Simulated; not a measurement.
# How many bands does the GW gap of VAg3O4 (C2/c) need?

Wanted: a G0W0 gap for VAg3O4 (C2/c) that is converged in bands and cutoff, or an estimate of the limit.

Calculated with an electronic-structure code; G0W0 on LDA, plane waves, PAW.

In doubt: the elements are of a kind flagged for part-filled d or f shells, though by formal charges that shell is empty here, so the flag may not apply.

## 1. Set-up

Symmetry: C2/c, No. 15, monoclinic system. Conventional cell: a = 10.177 Å, b = 4.979 Å, c = 10.215 Å, α = 90.00°, β = 115.69°, γ = 90.00°. V has 4 O at 1.71 to 1.74 Å nearest. Ag has 4 O at 2.17 to 2.51 Å nearest. Nearest to Ag lie 4 O at 2.36 to 2.38 Å. Nearest to O lie 1 V at 1.74 Å and 3 Ag at 2.17 to 2.45 Å. O has 1 V at 1.71 Å and 3 Ag at 2.20 to 2.51 Å nearest. Farther neighbours and most contacts between anions are not listed.

Coordinates:

```cif
data_structure
_symmetry_space_group_name_H-M 'P 1'
_symmetry_Int_Tables_number 1
_cell_length_a 5.6646
_cell_length_b 5.6646
_cell_length_c 10.2149
_cell_angle_alpha 112.915
_cell_angle_beta 112.915
_cell_angle_gamma 52.138
_cell_volume 233.20
loop_
_atom_site_label
_atom_site_type_symbol
_atom_site_fract_x
_atom_site_fract_y
_atom_site_fract_z
_atom_site_occupancy
V1 V 0.53616 0.46384 0.25000 1
V2 V 0.46384 0.53616 0.75000 1
Ag3 Ag 0.21932 0.30098 0.40231 1
Ag4 Ag 0.69902 0.78068 0.09769 1
Ag5 Ag 0.78068 0.69902 0.59769 1
Ag6 Ag 0.30098 0.21932 0.90231 1
Ag7 Ag 0.00000 0.00000 0.00000 1
Ag8 Ag 0.00000 0.00000 0.50000 1
O9 O 0.85462 0.38242 0.21073 1
O10 O 0.61758 0.14538 0.28927 1
O11 O 0.14538 0.61758 0.78927 1
O12 O 0.38242 0.85462 0.71073 1
O13 O 0.24073 0.57213 0.10270 1
O14 O 0.42787 0.75927 0.39730 1
O15 O 0.75927 0.42787 0.89730 1
O16 O 0.57213 0.24073 0.60270 1
```

The cell and positions come from the Crystallography Open Database and are kept as given unless a step says otherwise. The default PAW set here is soft_2. Its files were made with PBE.

## 2. 159 empty bands, screening to 45 eV

Now the one-shot GW correction: screening in the RPA, then the self-energy of the levels asked for.

input.yaml

```yaml
crystal:
  lattice:
    - [5.08835, -2.48935, 0.0]
    - [5.08835, 2.48935, 0.0]
    - [-4.4278563185, 0.0, 9.2053392351]
  atoms:
    - { symbol: V, position: [0.53616, 0.46384, 0.25] }
    - { symbol: V, position: [0.46384, 0.53616, 0.75] }
    - { symbol: Ag, position: [0.21932, 0.30098, 0.40231] }
    - { symbol: Ag, position: [0.69902, 0.78068, 0.09769] }
    - { symbol: Ag, position: [0.78068, 0.69902, 0.59769] }
    - { symbol: Ag, position: [0.30098, 0.21932, 0.90231] }
    - { symbol: Ag, position: [0.0, 0.0, 0.0] }
    - { symbol: Ag, position: [0.0, 0.0, 0.5] }
    - { symbol: O, position: [0.85462, 0.38242, 0.21073] }
    - { symbol: O, position: [0.61758, 0.14538, 0.28927] }
    - { symbol: O, position: [0.14538, 0.61758, 0.78927] }
    - { symbol: O, position: [0.38242, 0.85462, 0.71073] }
    - { symbol: O, position: [0.24073, 0.57213, 0.1027] }
    - { symbol: O, position: [0.42787, 0.75927, 0.3973] }
    - { symbol: O, position: [0.75927, 0.42787, 0.8973] }
    - { symbol: O, position: [0.57213, 0.24073, 0.6027] }
kpoints:
  mp_grid: { grid: [4, 4, 2] }
hamiltonian:
  xc: lda
scf:
  occupations: { method: fixed }
gw:
  n_empty_bands: 159
  ecut_chi: 45
  qp_bands: [v4, c4]
  qp_kpoints: band_edges
  screening: { model: contour_deformation }
```

Launch:

```console
$ dft run input.yaml --threads 24 --pin off --max-ram 82944MiB --backend cuda --events-out ev --progress --plain --runs-dir out --devices 1 --max-vram 78GiB
```

Numbers of over 12 decimals in the logs are rounded to 6 here.

The log of the run:

```text
GPUs: using 1 of 1 available (devices: 1).
Engine: dft, aarch64-unknown-linux-gnu
Pseudopotentials: kind: paw
Pseudopotential: V, paw, valence charge 13, recommended cutoff 420 eV (normal), V.paw
Pseudopotential: Ag, paw, valence charge 19, recommended cutoff 420 eV (normal), Ag.paw
Pseudopotential: O, paw, valence charge 6, recommended cutoff 420 eV (normal), O.paw
Functional definition: SPW92
  exchange = slater_x
  correlation = pw_c
[...]
Crystal: 16 atoms, lattice volume = 233.202 Å³
Basis set: ecut = 420 eV, 4553 PW (Γ)
Bands: 113, of which v1, the nominal top of the filled ones, is band 94 counted from 1 (93 counted from 0)
Symmetry: 4 space group operations
Space group: C2/c (ITA 15), of the structure as read, at distance tolerance 6.2e-5 Å
k-points: 14 of 32
Non-local potential: V, projectors of the file, l = 0: 3, l = 1: 2, l = 2: 3, l = 3: 1
Non-local potential: Ag, projectors of the file, l = 0: 3, l = 1: 2, l = 2: 2, l = 3: 1
Non-local potential: O, projectors of the file, l = 0: 2, l = 1: 2, l = 2: 1
PAW form: soft (Blöchl's): semilocal exchange-correlation on the pseudo side does not see the compensation charge
PAW frozen core: V, regenerated for the run's functional, and the local potential with it (the file was generated under x = pbe(κ = 0.804, μ = 0.219515), c = pbe(β = 0.066725))
PAW frozen core: Ag, regenerated for the run's functional, and the local potential with it (the file was generated under x = pbe(κ = 0.804, μ = 0.219515), c = pbe(β = 0.066725))
PAW frozen core: O, regenerated for the run's functional, and the local potential with it (the file was generated under x = pbe(κ = 0.804, μ = 0.219515), c = pbe(β = 0.066725))
PAW one-centre angular grid: V, 590 points (default); XC on 64 Gauss nodes
PAW one-centre angular grid: Ag, 590 points (default); XC on 64 Gauss nodes
PAW one-centre angular grid: O, 110 points (default); XC on 64 Gauss nodes
Initial density: superposition of atomic densities (neutral atoms: chi_scale 0, normalization atom), corrected by the library's trained network
Initial wavefunctions: pseudopotential atomic-orbital guess
[...]
Functional: x = slater, c = lda
SCF iter   1: F=—  HF=-54908.483485 eV  |F-HF|=—  |Δ(HF+E_count)|=         —  Δρ=1.87e-2  dr2=7.64e-1  ethr=1.77e-3  ⟨swp⟩=4.6  Hψ=4811  notcnv=0  defer=182
preconditioner: auto → Resta (q_TF=auto, 2.632 Å⁻¹)  ε∞=10.4  [insulator: Δε(μ)=0.782 eV  Ē_g=8.828 eV  n_scr=72 (ndim 8)  ℏωp=27.1 eV  f_vac=0.078  ε∞_Penn≈10.4]
SCF iter   2: F=—  HF=-54908.351495 eV  |F-HF|=—  |Δ(HF+E_count)|=   1.32e-1  Δρ=1.18e-2  dr2=3.52e-1  ethr=4.06e-4  ⟨swp⟩=2.0  Hψ=2499  notcnv=0  defer=222
SCF iter   3: F=—  HF=-54908.313206 eV  |F-HF|=—  |Δ(HF+E_count)|=   3.83e-2  Δρ=4.74e-3  dr2=5.55e-2  ethr=1.87e-4  ⟨swp⟩=2.3  Hψ=2468  notcnv=0  defer=208
SCF iter   4: F=—  HF=-54908.304139 eV  |F-HF|=—  |Δ(HF+E_count)|=   9.07e-3  Δρ=1.90e-3  dr2=8.47e-3  ethr=2.95e-5  ⟨swp⟩=2.0  Hψ=2186  notcnv=0  defer=238
SCF iter   5: F=—  HF=-54908.302199 eV  |F-HF|=—  |Δ(HF+E_count)|=   1.94e-3  Δρ=6.33e-4  dr2=1.00e-3  ethr=4.50e-6  ⟨swp⟩=2.1  Hψ=2179  notcnv=0  defer=238
SCF iter   6: F=—  HF=-54908.302080 eV  |F-HF|=—  |Δ(HF+E_count)|=   1.20e-4  Δρ=2.62e-4  dr2=1.77e-4  ethr=5.33e-7  ⟨swp⟩=2.0  Hψ=2249  notcnv=0  defer=212
[...]
SCF iter   8: F=—  HF=-54908.302080 eV  |F-HF|=—  |Δ(HF+E_count)|=   7.76e-7  Δρ=3.93e-5  dr2=4.67e-6  ethr=9.19e-9  ⟨swp⟩=2.8  Hψ=2593  notcnv=0  defer=174
SCF iter   9: F=—  HF=-54908.302080 eV  |F-HF|=—  |Δ(HF+E_count)|=   1.30e-7  Δρ=7.88e-6  dr2=2.40e-7  ethr=2.48e-9  ⟨swp⟩=2.0  Hψ=2129  notcnv=0  defer=174
SCF iter  10: F=-54908.302080 eV  HF=-54908.302080 eV  |F-HF|=2.66e-8  |Δ(HF+E_count)|=   8.29e-9  Δρ=3.63e-6  dr2=4.33e-8  ethr=5.32e-11  ⟨swp⟩=8.9  Hψ=4663  notcnv=0
SCF 1 converged in 10 iterations: F = -54908.302080 eV  dr2 = 4.33e-8
  greatest PAW one-centre occupation: 1.002 electrons in one spin orbital (limit 2), on the Ag atom at site 5 (counted from 0), in its partial waves of l = 0
[...]
NSCF: frozen V_eff on 14 k-points
[...]
SCF converged after 10 iterations
[...]
6    98     11.4481   -17.0834    -5.7906   -24.7176  0.6894    13.4892    13.2918  root ?
     7    91      8.5834   -30.9086     4.7139   -26.2127  0.7117     8.6013     8.6014  root
     7    92      8.8495   -31.8086     4.8638   -26.9725  0.7090     8.8770     8.8771  root
     7    93      9.0285   -30.6538     4.5136   -26.1824  0.7184     9.0707     9.0708  root
     7    94      9.0660   -30.9633     4.6426   -26.4093  0.7146     9.1545     9.1547  root
     7    95     10.5155   -16.1478    -2.7933   -19.9324  0.7584    11.5325    11.5068  root
     7    96     10.9525   -15.2744    -4.6756   -21.5231  0.7268    12.6210    12.5255  root
     7    97     11.3107   -16.0782    -5.4443   -23.2744  0.7004    13.2201    13.0627  root ?
     7    98     11.4372   -16.7902    -5.5232   -24.1001  0.6965    13.3965    13.2239  root ?
     8    91      8.4402   -31.2757     4.7535   -26.5620  0.7029     8.4798     8.4799  root
     8    92      8.7955   -31.7005     4.8619   -26.8747  0.7083     8.8316     8.8316  root
     8    93      9.0670   -31.3959     4.7462   -26.7185  0.7150     9.1357     9.1359  root
     8    94      9.2666   -30.6407     4.3097   -26.4892  0.7204     9.4242     9.4248  root
     8    95     10.8499   -14.0210    -4.1832   -19.5891  0.7430    12.3002    12.2349  root
     8    96     11.0306   -15.3322    -4.7770   -21.7187  0.7201    12.7499    12.6401  root ?
     8    97     11.3605   -16.2484    -5.4858   -23.5104  0.7009    13.2992    13.1366  root ?
     8    98     11.5457   -15.3770    -4.3719   -21.1935  0.7239    13.0712    12.9903  root
     9    91      8.6033   -31.9897     4.9566   -27.0740  0.7014     8.6440     8.6441  root
     9    92      8.7807   -31.4530     4.6998   -26.8270  0.7080     8.8544     8.8546  root
     9    93      8.8939   -31.1657     4.6980   -26.5444  0.7122     8.9704     8.9707  root
     9    94      9.2225   -31.0402     4.4602   -26.6960  0.7194     9.3380     9.3383  root
     9    95     10.9255   -14.4861    -3.4560   -19.1014  0.7522    12.1350    12.0849  root
     9    96     11.2054   -15.6394    -5.2232   -22.5653  0.7096    13.0437    12.9081  root ?
     9    97     11.3800   -15.6851    -5.2494   -22.6211  0.7058    13.2043    13.0665  root ?
     9    98     11.4597   -16.7506    -5.6407   -24.2055  0.6938    13.4561    13.2739  root ?
    10    91      8.3462   -32.1694     4.8820   -27.2968  0.6951     8.3555     8.3555  root
    10    92      8.6674   -31.5730     4.7030   -26.9204  0.7082     8.7178     8.7179  root
    10    93      8.8899   -31.5279     4.9220   -26.6542  0.7100     8.9381     8.9382  root
    10    94      9.4527   -31.0202     4.4479   -26.7097  0.7228     9.5895     9.5900  root
    10    95     10.6594   -14.1656    -4.1327   -19.6856  0.7459    12.1089    12.0467  root
    10    96     11.4829   -16.6306    -5.8052   -24.2375  0.6880    13.4744    13.2846  root ?
    10    97     11.7323   -16.8933    -5.6351   -24.2804  0.6827    13.6700    13.4843  root ?
    10    98     12.0141   -18.1343    -5.5430   -25.4114  0.6701    13.9248    13.7482  root ?
    11    91      8.6115   -31.4455     4.9094   -26.5766  0.7031     8.6520     8.6521  root
    11    92      8.6115   -31.4455     4.9094   -26.5766  0.7031     8.6520     8.6521  root
[...]
11    97     11.6966   -17.1307    -5.5976   -24.4797  0.6853    13.6303    13.4481  root ?
    11    98     11.6966   -17.1307    -5.5976   -24.4797  0.6853    13.6303    13.4481  root ?
[...]
12    97     11.1876   -16.4669    -5.6913   -24.0204  0.7004    13.2276    13.0498  root ?
    12    98     11.5107   -16.5838    -5.8991   -24.3080  0.6876    13.5344    13.3358  root ?
    13    91      8.6683   -31.7300     4.8665   -26.8816  0.7048     8.6864     8.6864  root
    13    92      8.6683   -31.7300     4.8665   -26.8816  0.7048     8.6864     8.6864  root
    13    93      9.1567   -31.3759     4.6480   -26.8139  0.7165     9.2425     9.2427  root
    13    94      9.1567   -31.3759     4.6480   -26.8139  0.7165     9.2425     9.2427  root
    13    95     10.9902   -14.4697    -4.8858   -20.9335  0.7270    12.6657    12.5682  root
    13    96     10.9902   -14.4697    -4.8858   -20.9335  0.7270    12.6657    12.5682  root
    13    97     11.1755   -15.0265    -3.5635   -19.8234  0.7430    12.4640    12.4089  root
    13    98     11.1755   -15.0265    -3.5635   -19.8234  0.7430    12.4640    12.4089  root
```

Elapsed: 10 s, on 1 × NVIDIA GB200 (shared by 2 runs) with 24 threads of Arm Neoverse V2, shared host; peak memory 1.7 GiB; 31 s of CPU time.

The column dr2 measures how far the density is from self-consistency, as an energy; F and HF (Harris–Foulkes) agree once it is small.

Numbers from this step:

| Property | Result |
| --- | --- |
| bands summed | 253 |
| RPA ε∞ on this mesh (eigenvalues) | 6.325, 6.327, 7.255 |
| plane waves in the screening matrix | 165 |
| q-points in the mesh | 32 |
| G0W0 gap on the mesh | 1.599 eV |
| k of the valence top | 0.25, -0.25, 0 |
| k of the conduction bottom | 0, 0, 0 |
| starting gap on the mesh | 0.8578 eV |
| Z at the valence top | 0.7228 |
| Z at the conduction bottom | 0.7548 |
| least direct G0W0 gap on the computed points | 2.212 eV |

The gap on the mesh goes from 0.86 eV to 1.60 eV, a correction of +0.74 eV. Between the two edge states, bare exchange in place of the xc potential would open the gap by 7.31 eV, and correlation takes back 6.56 eV.

## 3. 452 empty bands, screening to 90 eV

Bands and screening cutoff are moved together, since each hides the error of the other.

input.yaml, as its differences from that of step 2:

```diff
@@ -29,4 +29,4 @@
 gw:
-  n_empty_bands: 159
-  ecut_chi: 45
+  n_empty_bands: 452
+  ecut_chi: 90
   qp_bands: [v4, c4]
```

The log of the run:

```text
GPUs: using 1 of 1 available (devices: 1).
[...]
Crystal: 16 atoms, lattice volume = 233.202 Å³
Basis set: ecut = 420 eV, 4553 PW (Γ)
Bands: 113, of which v1, the nominal top of the filled ones, is band 94 counted from 1 (93 counted from 0)
Symmetry: 4 space group operations
[...]
k-points: 14 of 32
[...]
SCF iter   1: F=—  HF=-54908.483485 eV  |F-HF|=—  |Δ(HF+E_count)|=         —  Δρ=1.87e-2  dr2=7.64e-1  ethr=1.77e-3  ⟨swp⟩=4.6  Hψ=4811  notcnv=0  defer=182
[...]
SCF iter   6: F=—  HF=-54908.302080 eV  |F-HF|=—  |Δ(HF+E_count)|=   1.20e-4  Δρ=2.62e-4  dr2=1.77e-4  ethr=5.33e-7  ⟨swp⟩=2.0  Hψ=2249  notcnv=0  defer=212
[...]
SCF iter   8: F=—  HF=-54908.302080 eV  |F-HF|=—  |Δ(HF+E_count)|=   7.76e-7  Δρ=3.93e-5  dr2=4.67e-6  ethr=9.19e-9  ⟨swp⟩=2.8  Hψ=2593  notcnv=0  defer=174
[...]
SCF iter  10: F=-54908.302080 eV  HF=-54908.302080 eV  |F-HF|=2.66e-8  |Δ(HF+E_count)|=   8.29e-9  Δρ=3.63e-6  dr2=4.33e-8  ethr=5.32e-11  ⟨swp⟩=8.9  Hψ=4663  notcnv=0
SCF 1 converged in 10 iterations: F = -54908.302080 eV  dr2 = 4.33e-8
[...]
NSCF: frozen V_eff on 14 k-points
[...]
SCF converged after 10 iterations
[...]
6    98     11.4481   -17.0834    -6.1809   -24.7176  0.6823    13.0078    12.9015  root ?
     7    91      8.5834   -30.9086     4.5241   -26.2127  0.7064     8.4104     8.4115  root
     7    92      8.8495   -31.8086     4.6955   -26.9725  0.7033     8.7081     8.7088  root
     7    93      9.0285   -30.6538     4.3385   -26.1824  0.7126     8.8951     8.8957  root
     7    94      9.0660   -30.9633     4.4678   -26.4093  0.7083     8.9797     8.9799  root
     7    95     10.5155   -16.1478    -2.9938   -19.9324  0.7530    11.3206    11.3063  root
     7    96     10.9525   -15.2744    -5.0378   -21.5231  0.7211    12.2265    12.1633  root ?
     7    97     11.3107   -16.0782    -5.8317   -23.2744  0.6939    12.7609    12.6752  root
     7    98     11.4372   -16.7902    -5.9089   -24.1001  0.6897    12.9303    12.8382  root
     8    91      8.4402   -31.2757     4.5608   -26.5620  0.6977     8.2864     8.2871  root
[...]
10    96     11.4829   -16.6306    -6.1903   -24.2375  0.6809    13.0065    12.8995  root ?
    10    97     11.7323   -16.8933    -6.0089   -24.2804  0.6754    13.2194    13.1105  root ?
    10    98     12.0141   -18.1343    -5.9234   -25.4114  0.6623    13.4877    13.3679  root ?
[...]
11    97     11.6966   -17.1307    -5.9713   -24.4797  0.6782    13.1790    13.0743  root ?
    11    98     11.6966   -17.1307    -5.9713   -24.4797  0.6782    13.1790    13.0743  root ?
[...]
12    98     11.5107   -16.5838    -6.2820   -24.3080  0.6804    13.0621    12.9530  root ?
[...]
13    93      9.1567   -31.3759     4.4706   -26.8139  0.7102     9.0651     9.0654  root
    13    94      9.1567   -31.3759     4.4706   -26.8139  0.7102     9.0651     9.0654  root
    13    95     10.9902   -14.4697    -5.2587   -20.9335  0.7215    12.2624    12.1952  root ?
    13    96     10.9902   -14.4697    -5.2587   -20.9335  0.7215    12.2624    12.1952  root ?
    13    97     11.1755   -15.0265    -3.8352   -19.8234  0.7378    12.1688    12.1373  root
    13    98     11.1755   -15.0265    -3.8352   -19.8234  0.7378    12.1688    12.1373  root
```

It took 20 s on 1 × NVIDIA GB200 (shared by 2 runs) with 24 threads; peak memory 2.6 GiB; 60 s of CPU time.

Numbers from this step:

* bands summed: 546
* RPA ε∞ on this mesh (eigenvalues): 6.298, 6.312, 7.240
* plane waves in the screening matrix: 451
* q-points in the mesh: 32
* G0W0 gap on the mesh: 1.624 eV
* k of the valence top: 0.25, -0.25, 0
* k of the conduction bottom: 0, 0, 0
* starting gap on the mesh: 0.8578 eV
* Z at the valence top: 0.7159
* Z at the conduction bottom: 0.7488
* least direct G0W0 gap on the computed points: 2.181 eV

Against the run with 4×4×2 mesh, 159 empty bands, screening to 45 eV, the gap moves by +0.03 eV.

## 4. 972 empty bands, screening to 150 eV

input.yaml, as its differences from that of step 3:

```diff
@@ -29,4 +29,4 @@
 gw:
-  n_empty_bands: 452
-  ecut_chi: 90
+  n_empty_bands: 972
+  ecut_chi: 150.0
   qp_bands: [v4, c4]
```

The log of the run:

```text
GPUs: using 1 of 1 available (devices: 1).
[...]
Crystal: 16 atoms, lattice volume = 233.202 Å³
Basis set: ecut = 420 eV, 4553 PW (Γ)
Bands: 113, of which v1, the nominal top of the filled ones, is band 94 counted from 1 (93 counted from 0)
Symmetry: 4 space group operations
[...]
k-points: 14 of 32
[...]
7    97     11.3107   -16.0782    -6.0633   -23.2744  0.6895    12.5057    12.4436  root
[...]
12    97     11.1876   -16.4669    -6.3493   -24.0204  0.6890    12.4665    12.3917  root ?
[...]
13    95     10.9902   -14.4697    -5.4444   -20.9335  0.7177    12.0473    12.0095  root
    13    96     10.9902   -14.4697    -5.4444   -20.9335  0.7177    12.0473    12.0095  root
    13    97     11.1755   -15.0265    -4.0056   -19.8234  0.7341    11.9863    11.9668  root
    13    98     11.1755   -15.0265    -4.0056   -19.8234  0.7341    11.9863    11.9668  root
[key lines of the parts left out:]
SCF converged after 10 iterations
```

The job ended after 55 s (1 × NVIDIA GB200 (shared by 2 runs) with 24 threads; peak memory 5.1 GiB).

Numbers from this step:

| Property | Result |
| --- | --- |
| bands summed | 1066 |
| RPA ε∞ on this mesh (eigenvalues) | 6.250, 6.269, 7.197 |
| plane waves in the screening matrix | 961 |
| G0W0 gap on the mesh | 1.682 eV |
| k of the valence top | 0.25, -0.25, 0 |
| k of the conduction bottom | 0, 0, 0 |
| starting gap on the mesh | 0.8578 eV |
| least direct G0W0 gap on the computed points | 2.232 eV |

Against the run with 4×4×2 mesh, 452 empty bands, screening to 90 eV, the gap moves by +0.06 eV.

## 5. Changing the k mesh: 2×2×2 mesh, 452 empty bands, screening to 90 eV

Only the mesh changes. It samples the long-range screening, which converges on its own terms. Bands and cutoff differ from the step before, so it is read against an earlier run that matches them.

input.yaml, as its differences from that of step 4:

```diff
@@ -23,3 +23,3 @@
 kpoints:
-  mp_grid: { grid: [4, 4, 2] }
+  mp_grid: { grid: [2, 2, 2] }
 hamiltonian:
@@ -29,4 +29,4 @@
 gw:
-  n_empty_bands: 972
-  ecut_chi: 150.0
+  n_empty_bands: 452
+  ecut_chi: 90
   qp_bands: [v4, c4]
```

The log of the run:

```text
GPUs: using 1 of 1 available (devices: 1).
[...]
Crystal: 16 atoms, lattice volume = 233.202 Å³
Basis set: ecut = 420 eV, 4553 PW (Γ)
Bands: 113, of which v1, the nominal top of the filled ones, is band 94 counted from 1 (93 counted from 0)
Symmetry: 4 space group operations
[...]
k-points: 6 of 8
[...]
3    98     11.6863   -17.1111    -6.2341   -24.7895  0.6736    13.2391    13.1306  root ?
[...]
4    98     11.4991   -16.4776    -6.3856   -24.3086  0.6781    13.0484    12.9445  root ?
[...]
5    95     10.9863   -14.4321    -5.3486   -20.9960  0.7183    12.2598    12.2017  root
     5    96     10.9863   -14.4321    -5.3486   -20.9960  0.7183    12.2598    12.2017  root
     5    97     11.1740   -14.9405    -3.8871   -19.7806  0.7360    12.1561    12.1270  root
     5    98     11.1740   -14.9405    -3.8871   -19.7806  0.7360    12.1561    12.1270  root
[key lines of the parts left out:]
SCF converged after 10 iterations
```

Wall time 5 s (1 × NVIDIA GB200 (shared by 2 runs) with 24 threads); peak memory 1.8 GiB; 13 s of CPU time.

Numbers from this step:

```yaml
bands_summed: 546
rpa_eps_infinity_on_this_mesh_eigenvalues: 6.428, 6.598, 7.345
plane_waves_in_the_screening_matrix: 451
g0w0_gap_on_the_mesh: 1.722 eV
k_of_the_valence_top: 0, -0.5, -0.5
k_of_the_conduction_bottom: 0, 0, 0
starting_gap_on_the_mesh: 0.9572 eV
least_direct_g0w0_gap_on_the_computed_points: 2.205 eV
```

Against the run with 4×4×2 mesh, 452 empty bands, screening to 90 eV, the gap moves by +0.10 eV, while the start moved by +0.10 eV. A band edge is found at another k point on this mesh.

(Part 1 of 2 ends here.)

[Paths, hosts, dates, memory and timing lines, banners, echoed tables and standing remarks are left out of the program output.]

[Logs are printed without paths, hosts, clocks, repeated set-up lines and the standing remarks that a program may print on its own settings, such as how far it seeks lower states.]

[Runs of the session that timed out or met a known fault of the program may be left out.]

[Cells called generated may have been cut or substituted from an entry of the Crystallography Open Database or the Materials Project.]

[Hosts, paths, dates, database ids (printed as entryN), source tags and the programs' standing remarks are cut or masked in the printed files.]
